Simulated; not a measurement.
Rows from a G0W0 calculation on ZnGeP2 (I-42d) (G0W0 on PBE, plane waves, PAW; PAW set soft_1; 4×4×4 mesh, 669 empty bands, screening to 150 eV, PAW set soft_1 files), in eV. Spin-orbit coupling is left out.

The database entry behind the starting cell differs from later determinations by our own check (c about 0.5 % long), so it need not match the best structure at ambient conditions.

| row | Σx | Σc | Vxc | Z |
| --- | --- | --- | --- | --- |
| A | -18.12 | 1.26 | -16.30 | 0.76 |
| B | -17.20 | 1.95 | -14.61 | 0.74 |
| C | -18.13 | 1.28 | -16.29 | 0.76 |
| D | -7.76 | -3.68 | -11.35 | 0.78 |
| E | -9.36 | -3.68 | -13.07 | 0.77 |
| F | -11.21 | -4.06 | -15.50 | 0.77 |

Q: Which rows are filled states and which are empty ones, and how can one tell?

Filled: A, B and C. Empty: D, E and F. The sign of Σc tells: for a filled state bare exchange, which holds its interaction with itself, lies below Vxc (Σx − Vxc is -1.8 eV or lower here) and screening gives part back as a positive Σc. For an empty state Σx lies above Vxc (+3.6 eV or more) and the Coulomb hole leaves Σc negative.

Run time: 52 s on 1 × NVIDIA H100 80GB HBM3 (shared by up to 6 runs) with 3 threads of AMD EPYC 7R13 (Zen 3), shared host (G0W0, PBE, ZnGeP2, 8 atoms, k-mesh 4×4×4, cutoff 420 eV, 669 empty bands, screening cutoff 150 eV, contour deformation).

[Runs of the session that timed out or met a known fault of the program may be left out.]

[Cells called generated may have been cut or substituted from an entry of the Crystallography Open Database or the Materials Project.]

[Hosts, paths, dates, database ids (printed as entryN), source tags and the programs' standing remarks are cut or masked in the printed files.]
